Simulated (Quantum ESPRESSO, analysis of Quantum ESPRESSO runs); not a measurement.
**Reproducing a measured local vibrational mode: Be on a Cd site in CdTe (Quantum ESPRESSO)**

Subject: Be on a Cd site in CdTe. Wanted: its local vibrational mode, in one set-up (PBE, GBRV 1.5 PBE, 32-site cell, PBE lattice, k: 2x2x2 shifted, with the key ecut). The model is a cell of 32 host atoms with 1 Cd taken out and 1 Be put in. The frequencies come from force constants among the defect atom and its neighbours, with the masses of the isotopes named.

Measured beforehand: Threefold local mode of Be: 390 cm⁻¹ at 300 K, by near-resonant Raman scattering (“Vibrational and mechanical properties of the highly mismatched (Cd,Be)Te semiconductor alloy : Experiment and ab initio calculations”, 2023, arxiv:2303.01780).

Method: Quantum ESPRESSO plane-wave DFT, PBE, GBRV 1.5 PBE potentials; relaxation of all atoms of a defect supercell, in Quantum ESPRESSO 7.5.

## (1) The starting structure

The cell holds 32 atoms: 15 Cd, 1 Be and 16 Te. Cell: a = 11.483 Å, b = 11.483 Å, c = 11.483 Å, α = 109.5°, β = 109.5°, γ = 109.5°. It derives from CdTe (space group F-43m). Nearest the centre at fractional (0.250, 0.500, 0.250): Be7 at 0.00 Å, Te22 at 2.87 Å, Te28 at 2.87 Å, Te23 at 2.87 Å, Te19 at 2.87 Å, Cd12 at 4.69 Å, Cd2 at 4.69 Å, Cd1 at 4.69 Å.

The host's primitive cell comes from a first run (Quantum ESPRESSO plane-wave DFT, PBE, GBRV 1.5 PBE potentials; relaxation of cell and atoms of a defect-free cell): vectors of 4.688, 4.688 and 4.688 Å. That is 36.43 Å³ an atom, 7.1 % over the diffraction cell's volume. The supercell is built on it.

## (2) Relaxation, charge 0

Every later number rests on the structure around the defect, so the atoms are relaxed at the host's lattice first.

pw.in reads:

```
&CONTROL
  calculation = 'relax'
  prefix = 'pwscf'
  outdir = './tmp'
  pseudo_dir = './pseudo'
  tprnfor = .true.
  disk_io = 'low'
  nstep = 70
  forc_conv_thr = 0.00039
  etot_conv_thr = 0.0001
/
&SYSTEM
  ibrav = 0
  nat = 32
  ntyp = 3
  ecutwfc = 45
  ecutrho = 360
  nbnd = 144
  occupations = 'smearing'
  smearing = 'fd'
  degauss = 0.00073499
  ecut = 1
/
&ELECTRONS
  conv_thr = 3d-08
  electron_maxstep = 100
  mixing_beta = 0.5
/
&IONS
  ion_dynamics = 'bfgs'
/
ATOMIC_SPECIES
Cd   112.4140 cd_pbe_v1.uspp.F.UPF
Be     9.0122 be_pbe_v1.4.uspp.F.UPF
Te   127.6000 te_pbe_v1.uspp.F.UPF
CELL_PARAMETERS angstrom
  -6.6299189394    6.6299189394   -6.6299189394
   6.6299189394    6.6299189394    6.6299189394
   6.6299189394   -6.6299189394   -6.6299189394
ATOMIC_POSITIONS crystal
Cd     0.0000000000    0.0000000000    0.0000000000
Cd     0.0000000000    0.2500000000    0.7500000000
Cd     0.0000000000    0.5000000000    0.5000000000
Cd     0.0000000000    0.7500000000    0.2500000000
Cd     0.2500000000    0.0000000000    0.7500000000
Cd     0.2500000000    0.2500000000    0.5000000000
Be     0.2500000000    0.5000000000    0.2500000000
Cd     0.2500000000    0.7500000000    0.0000000000
Cd     0.5000000000    0.0000000000    0.5000000000
Cd     0.5000000000    0.2500000000    0.2500000000
Cd     0.5000000000    0.5000000000    0.0000000000
Cd     0.5000000000    0.7500000000    0.7500000000
Cd     0.7500000000    0.0000000000    0.2500000000
Cd     0.7500000000    0.2500000000    0.0000000000
Cd     0.7500000000    0.5000000000    0.7500000000
Cd     0.7500000000    0.7500000000    0.5000000000
Te     0.0000000000    0.0000000000    0.7500000000
Te     0.0000000000    0.2500000000    0.5000000000
Te     0.0000000000    0.5000000000    0.2500000000
Te     0.0000000000    0.7500000000    0.0000000000
Te     0.2500000000    0.0000000000    0.5000000000
Te     0.2500000000    0.2500000000    0.2500000000
Te     0.2500000000    0.5000000000    0.0000000000
Te     0.2500000000    0.7500000000    0.7500000000
Te     0.5000000000    0.0000000000    0.2500000000
Te     0.5000000000    0.2500000000    0.0000000000
Te     0.5000000000    0.5000000000    0.7500000000
Te     0.5000000000    0.7500000000    0.5000000000
Te     0.7500000000    0.0000000000    0.0000000000
Te     0.7500000000    0.2500000000    0.7500000000
Te     0.7500000000    0.5000000000    0.5000000000
Te     0.7500000000    0.7500000000    0.2500000000
K_POINTS automatic
2 2 2 1 1 1
```

Started as:

```console
$ OMP_NUM_THREADS=1 mpirun -n 4 pw.x -nk 2 -in pw.in > pw.out
```

The log of the run:

```text
This program is part of the open-source Quantum ESPRESSO suite
     for quantum simulation of materials; please cite
         "P. Giannozzi et al., J. Phys.:Condens. Matter 21 395502 (2009);
         "P. Giannozzi et al., J. Phys.:Condens. Matter 29 465901 (2017);
         "P. Giannozzi et al., J. Chem. Phys. 152 154105 (2020);
          URL
     in publications or presentations arising from this work. More details at

 %%%%%%%%%%%%%%%%%%%%%%%%%%%%%%%%%%%%%%%%%%%%%%%%%%%%%%%%%%%%%%%%%%%%%%%%%%%%%%
     Error in routine  read_namelists (1):
      bad line in namelist &system: "  ecut = 1" (error could be in the previous line)
 %%%%%%%%%%%%%%%%%%%%%%%%%%%%%%%%%%%%%%%%%%%%%%%%%%%%%%%%%%%%%%%%%%%%%%%%%%%%%%

     stopping ...
```

The job ended after 0.72 s (4 MPI ranks of Arm Neoverse V1, shared host; peak memory 0.07 GiB).

The program refused the input before any cycle.

The program's message: “Error in routine  read_namelists (1): bad line in namelist &system: "  ecut = 1" (error could be in the previous line)”

## (3) Outcome

The local vibrational mode was not obtained, because the step “relaxation, charge 0” was refused by the program; the cause lies in the set-up: ecut is no key of this program.

[Logs are printed without paths, hosts, clocks, repeated set-up lines and the standing remarks that a program may print on its own settings, such as how far it seeks lower states.]

[Hosts, paths, dates, database ids (printed as entryN), source tags and the programs' standing remarks are cut or masked in the printed files.]

[For some hosts the program warned that the k-mesh of the response run may be too coarse for force constants and the static dielectric constant; such warnings are not shown here.]
